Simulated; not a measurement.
# AcCl3 (P6_3/m): V_Cl-Be_Ac, q = +1, part 2 of 2

One charge state (+1) of a complex in AcCl3 (P6_3/m), run in a cell of 48 host atoms with 1 site emptied and Be put on another atom's site.

Plane-wave PAW DFT, PBEsol; relaxation and single points of a defect supercell at fixed charge in a uniform background.

So far: Set-up; Geometry, PBEsol.

## Step 3: Single point on the relaxed structure

Level of this step: plane-wave PAW DFT, PBEsol; single point of a charged defect supercell on the structure relaxed with PBEsol.

This run also reports how far each state near the gap is spread, and the spin density at the nuclei.

qp1_M1.point/input.yaml

```yaml
crystal:
  checkpoint: "../qp1_M1.relax.run"
  host: checkpoint
total_charge: 1
basis:
  ecutwfc: 420
  xc_grid: 2
hamiltonian:
  xc: pbesol
kpoints:
  mp_grid: { grid: [1, 1, 1], shift: [0.25, 0.25, 0.25] }
magnetization:
  spin_polarized: true
  initial_magnetization: 1
  spin_locking: { lock_magnetization: hard }
scf:
  occupations: { method: fermi_dirac, width: 0.01 }
  max_iter: 60
output:
  forces: true
  eigenvalues: true
  charged_corrections:
    epsilon: [3.43, 3.43, 3.72]
    static_epsilon: [7.27, 7.27, 9.66]
    defect_position: [0.46384, 0.412617, 0.625]
  eigenstates: { localisation: true }
  populations: true
  efg: {}
checkpoint:
  read: "../qp1_M1.relax.run"
  write: "../qp1_M1.point.run"
  compress: false
  write_wavefunctions: false
  write_every: 100000
```

The run is started by

```console
> dft run input.yaml --threads 4 --pin off --max-ram 7536MiB --backend cpu --events-out ev --progress --plain --runs-dir out
```

Numbers of over 12 decimals in the logs are rounded to 6 here.

What it wrote:

```text
[...]
crystal.checkpoint: the structure is that of <dir>, a `relax` run, at its step 26: its result, under pbesol at a charge of 1 e; 47 atoms read, 0 with a starting moment; crystal.structure_sha256 for this input is
Ac: projections on atomic orbitals take those of the free atom [Xe 4f14] 5d10 5f0 6s2 6p6 6d1 7s2, of charge +0.00 (hamiltonian.pseudopotentials.projection_atoms); [...]
Ac: output.efg is read without spin–orbit coupling, which moves field gradients at and beside such atoms by some per cent and up to a factor of two; PAW files take it under magnetization.noncollinear and magnetization.spin_orbit
[...]
Crystal: 47 atoms, lattice volume = 1350.985 Å³
Basis set: ecut = 420 eV, 26359 PW (Γ), exchange–correlation on 200×200×144 points (8 copies of the dense FFT grid, shifted against one another)
Bands: 287, of which v1, the nominal top of the filled ones, is band 239 counted from 1 (238 counted from 0)
Symmetry: 1 space group operations
[...]
k-points: 1
[...]
Stability of the state it starts from, as read at its close in the collinear treatment: not read negative (Ritz values of 1 − χ₀K, real part plus size of imaginary part, from 0.91 to 1.2, by its mixing steps under no symmetry); [...]
Starting moments: Σ|m| = 1 μB on 47 of 47 sites; this step starts from the density that it was given
[...]
iter 1 solved again at ethr=1.56e-12 eV; its pass at ethr=3.10e-3 eV (dr2=7.43e-9 eV) is discarded
[...]
SCF iter   2: F=-211777.421678 eV  HF=-211777.421678 eV  |F-HF|=1.19e-7  |Δ(HF+E_count)|=   7.03e-8  Δρ=2.72e-7 (↑2.72e-7 ↓2.72e-7)  dr2=3.79e-9  dr2_m=2.03e-10  M=1.000 μB ∫|m|=1.072 μB  ethr=1.55e-12  ⟨swp⟩=2.0  Hψ=1057  notcnv=0
SCF 1 converged in 2 iterations: F = -211777.421678 eV  dr2 = 3.79e-9
[...]
SCF converged after 2 iterations
Magnetization: 1.0000 μB (239.0000 up, 238.0000 down)
Absolute magnetization: 1.0711 μB (∫|ρ↑−ρ↓|, with the PAW one-centre terms)
[...]
Per-site moments (μB) at R_I (Å): [(9.03138140374376e-5, 1.196888), (0.000386921, 1.190902), (5.543475178801827e-5, 1.179131), [... 44 left out ...]
Free energy (F): -211777.421678 eV
[...]
Internal energy: -211777.421678 eV  (E = F + TS)
E sigma→0 (E₀):  -211777.421678 eV
Fermi energy:    4.770536 (↑ 6.901391, ↓ 4.767388) eV
[...]
--- Forces (eV/Å), atoms counted from 1 ---
  atom   1  Ac     0.00258553     0.00037500     0.01535391
  atom   2  Ac     0.00045864    -0.00014426    -0.01232888
  atom   3  Ac    -0.00006572    -0.00199470     0.00832524
  [... 4 atoms left out ...]
  atom   8  Cl     0.00065361     0.00140477     0.00222918
  [... 7 atoms left out ...]
  atom  16  Cl    -0.00756041     0.00074433    -0.00750000
  [... 3 atoms left out ...]
  atom  20  Cl     0.00038474     0.00124510    -0.00123217
  [... 6 atoms left out ...]
  atom  27  Ac     0.00244037     0.00373925    -0.01035200
  [... 1 atom left out ...]
  atom  29  Be     0.00732369    -0.00107558     0.01207330
  [... 2 atoms left out ...]
  atom  32  Cl    -0.00452465    -0.00557847    -0.00054784
  [... 5 atoms left out ...]
  atom  38  Cl    -0.00124158    -0.00028599     0.00098153
  [... 1 atom left out ...]
  atom  40  Cl     0.00332524     0.00327223    -0.00302571
  [... 3 atoms left out ...]
  atom  44  Cl    -0.00340904     0.00740310    -0.00565538
  [... 3 atoms left out ...]
  max |Σ_I F_I| component: 1.76e-5 eV/Å
--- PAW observables at the nuclei: V_zz in 10²¹ V/m², potentials from the cell's mean, atoms counted from 1 ---
  [... 4 lines on atoms farther from the defect left out ...]
  atom   3  Ac V_zz =   +22.200659   η = 0.4640   by run symmetry: allowed
            electrostatic potential = -20227.997090 V   contact ρ = 37197393.377219 e/Å³   contact ρ_s (e/Å³): all electrons -0.023416, valence -0.023414
  [... 8 lines on atoms farther from the defect left out ...]
  atom   8  Cl V_zz =    +4.377413   η = 0.8610   by run symmetry: allowed
[...]
atom  16  Cl V_zz =   +11.531964   η = 0.5432   by run symmetry: allowed
[...]
atom  20  Cl V_zz =    +4.453054   η = 0.5600   by run symmetry: allowed
[...]
atom  27  Ac V_zz =   -14.429429   η = 0.5551   by run symmetry: allowed
[...]
atom  29  Be V_zz =    +1.004229   η = 0.3804   by run symmetry: allowed
[...]
atom  32  Cl V_zz =   +22.711858   η = 0.1362   by run symmetry: allowed
[...]
atom  38  Cl V_zz =    -4.727773   η = 0.6150   by run symmetry: allowed
[...]
atom  40  Cl V_zz =   +11.337309   η = 0.5255   by run symmetry: allowed
[...]
atom  44  Cl V_zz =   +18.320238   η = 0.1868   by run symmetry: allowed
[...]
F Makov-Payne    = n/a  (the rows are of the electrons' constant alone; dft place-levels tells what screens the charge)
[...]
--- Band table (eV) ---
[...]
--- Löwdin populations: 47 sites ---
  site symbol       q [e]    m [muB]
     0     Ac     20.5521     0.0002
     1     Ac     20.5862     0.0009
     2     Ac     20.5317    -0.0001
  [... 4 atoms left out ...]
     7     Cl      7.1410     0.0009
  [... 7 atoms left out ...]
    15     Cl      7.3625     0.0004
  [... 3 atoms left out ...]
    19     Cl      7.1398     0.0004
  [... 6 atoms left out ...]
    26     Ac     20.5369     0.0034
  [... 1 atom left out ...]
    28     Be      0.4900    -0.0001
  [... 2 atoms left out ...]
    31     Cl      7.0193     0.4435
  [... 5 atoms left out ...]
    37     Cl      7.1131     0.0164
  [... 1 atom left out ...]
    39     Cl      7.4026     0.0007
  [... 3 atoms left out ...]
    43     Cl      7.0700     0.4054
  [... 3 atoms left out ...]
  spilling = 0.002214 (of n_electrons = 477.000000)
```

Run time: 38 s. Hardware: 4 threads of Arm Neoverse V2, shared host; peak memory 4.8 GiB; 2.4 min of CPU time.

States next to the filling edge at the first k-point, on the run's own zero (eigenstates.tsv). The participation number counts the atoms that a state is spread over, of 47; bands count from 0.

| spin | band | energy (eV) | occupation | participation | largest share on | share |
| --- | --- | --- | --- | --- | --- | --- |
| down | 232 | 4.136 | 1.00 | 16.2 | Cl20 | 0.14 |
| down | 233 | 4.150 | 1.00 | 25.0 | Cl34 | 0.09 |
| down | 234 | 4.177 | 1.00 | 21.8 | Cl34 | 0.13 |
| down | 235 | 4.260 | 1.00 | 9.9 | Cl34 | 0.21 |
| down | 236 | 4.331 | 1.00 | 5.0 | Cl8 | 0.33 |
| down | 237 | 4.573 | 1.00 | 2.5 | Cl34 | 0.62 |
| down | 238 | 4.962 | 0.00 | 2.9 | Cl32 | 0.42 |
| down | 239 | 9.237 | 0.00 | 7.9 | Ac27 | 0.24 |
| down | 240 | 9.506 | 0.00 | 23.3 | Be29 | 0.11 |
| down | 241 | 9.635 | 0.00 | 27.2 | Be29 | 0.09 |
| down | 242 | 9.683 | 0.00 | 29.8 | Ac25 | 0.08 |
| up | 233 | 4.143 | 1.00 | 25.9 | Cl8 | 0.08 |
| up | 234 | 4.162 | 1.00 | 18.5 | Cl34 | 0.16 |
| up | 235 | 4.241 | 1.00 | 12.0 | Cl20 | 0.17 |
| up | 236 | 4.288 | 1.00 | 13.1 | Cl32 | 0.15 |
| up | 237 | 4.338 | 1.00 | 6.4 | Cl8 | 0.28 |
| up | 238 | 4.571 | 1.00 | 2.5 | Cl34 | 0.61 |
| up | 239 | 9.232 | 0.00 | 7.9 | Ac27 | 0.25 |
| up | 240 | 9.504 | 0.00 | 23.4 | Be29 | 0.11 |
| up | 241 | 9.629 | 0.00 | 26.8 | Be29 | 0.09 |
| up | 242 | 9.680 | 0.00 | 29.7 | Ac25 | 0.08 |
| up | 243 | 9.730 | 0.00 | 31.1 | Ac28 | 0.07 |

Under PBEsol at one point at (¼, ¼, ¼), the highest filled state is spin down, spread over 3 of 47 atoms, and the lowest empty one, 0.39 eV above it, is spin down, spread over 3 of 47 atoms.

Löwdin populations of the atoms near the centre, and their excess over far atoms of the same element, which can also hold differences between inequivalent host sites (the log counts sites from 0):

| atom | distance from the centre (Å) | electrons | excess |
| --- | --- | --- | --- |
| Cl44 | 1.98 | 7.070 | -0.028 |
| Cl20 | 2.74 | 7.140 | 0.042 |
| Cl8 | 2.97 | 7.141 | 0.043 |
| Cl32 | 3.13 | 7.019 | -0.078 |
| Be29 | 3.40 | 0.490 | - |
| Cl38 | 3.73 | 7.113 | 0.015 |
| Ac3 | 3.93 | 20.532 | -0.033 |
| Cl40 | 3.94 | 7.403 | 0.305 |

The largest moments in the atoms' spheres: Cl32 0.39, Cl44 0.35, Cl11 0.08, Cl38 0.02, Cl17 0.01, Cl34 0.01 μB.

Isotropic hyperfine couplings from the contact spin densities (Fermi contact term with core polarisation, no dipolar part), the largest:

| atom | isotope | distance from the centre (Å) | contact spin density (e/Å³) | A (MHz) |
| --- | --- | --- | --- | --- |
| Cl44 | 35Cl | 1.98 | 0.616 | 40.0 |
| Cl32 | 35Cl | 3.13 | 0.541 | 35.2 |
| Ac5 | 227Ac | 4.48 | -0.350 | -30.3 |
| Ac27 | 227Ac | 3.99 | -0.201 | -17.4 |
| Cl11 | 35Cl | 6.19 | 0.237 | 15.4 |
| Ac26 | 227Ac | 5.34 | -0.119 | -10.3 |
| Ac6 | 227Ac | 8.22 | 0.0330 | 2.9 |
| Ac30 | 227Ac | 6.84 | -0.0257 | -2.2 |
| Cl38 | 35Cl | 3.73 | 0.0328 | 2.1 |
| Ac3 | 227Ac | 3.93 | -0.0234 | -2.0 |

From the caveats of place-levels on the PBEsol run of this state at one point at (¼, ¼, ¼), each cut to its opening words:

- charge +1 (1 μB): its alignment with the host at atomic sites is doubtful: a part of the defect, Be at [0.1797, 0.1927, 0.6243], stands 3.40 Å off the defect's place or the [...]
- charge +1 (1 μB): flagged: stability check not made

## Step 4: Results

| Quantity | Value |
| --- | --- |
| charge | +1 |
| total moment | 1.00 μB, locked in the input |
| energy gained in the first finished relaxation of this state as set up | 4.73 eV, from the randomly displaced start |
| largest displacement from the ideal sites | 1.94 Å |
| atoms nearest to the centre | Cl 1.98, Cl 2.74, Cl 2.97, Cl 3.13, Be 3.40, Cl 3.73 Å |
| correction by place-levels, image charge and alignment (PBEsol) | -0.48 eV |
| highest filled state at the first k-point | spin down, spread over 3 of 47 atoms |
| lowest empty state at the first k-point | 0.39 eV above it, spin down, spread over 3 of 47 atoms |
| largest moment in an atom's sphere | 0.39 μB on Cl32; 1 other comes within a tenth of that |
| largest contact hyperfine coupling | 40 MHz (35Cl, Cl44) |

**Reading.** At charge +1 the cell relaxes by 4.73 eV from its start (a figure that depends in part on that start) in its first finished relaxation; after the last one (PBEsol) atoms stand up to 1.94 Å from the ideal sites; at the first k-point the highest filled state is spread over 3 of 47 atoms and the lowest empty one lies 0.39 eV above it. place-levels (PBEsol) holds charge +1 at 1 μB, and puts (+1/0) at 0.10 eV above the valence top, with a gap of 4.94 eV. The energy fell by 4.733 eV from the randomly displaced start; against the sites as typed, Be29 ends farthest off, by 1.94 Å, once the mean shift is taken out. Against a neutral run at the same places, place-levels reads the difference in charge as narrow (1.90 Å where it is widest against the cell, wide from 1.98 Å); the carrier so read can be that of either run. What this leaves open: one k-point off the zone centre stands for the whole zone; the images are only 9.0 Å apart; PBEsol makes the gap too small and tends to spread out bound carriers; spin–orbit coupling, which can matter with heavy atoms, is left out.

[Logs are printed without paths, hosts, clocks, repeated set-up lines and the standing remarks that a program may print on its own settings, such as how far it seeks lower states.]

[Hosts, paths, dates, database ids (printed as entryN), source tags and the programs' standing remarks are cut or masked in the printed files.]

[A defect's name tells the site on which it was built; relaxed atoms can leave that site.]

[For some hosts the program warned that the k-mesh of the response run may be too coarse for force constants and the static dielectric constant; such warnings are not shown here.]
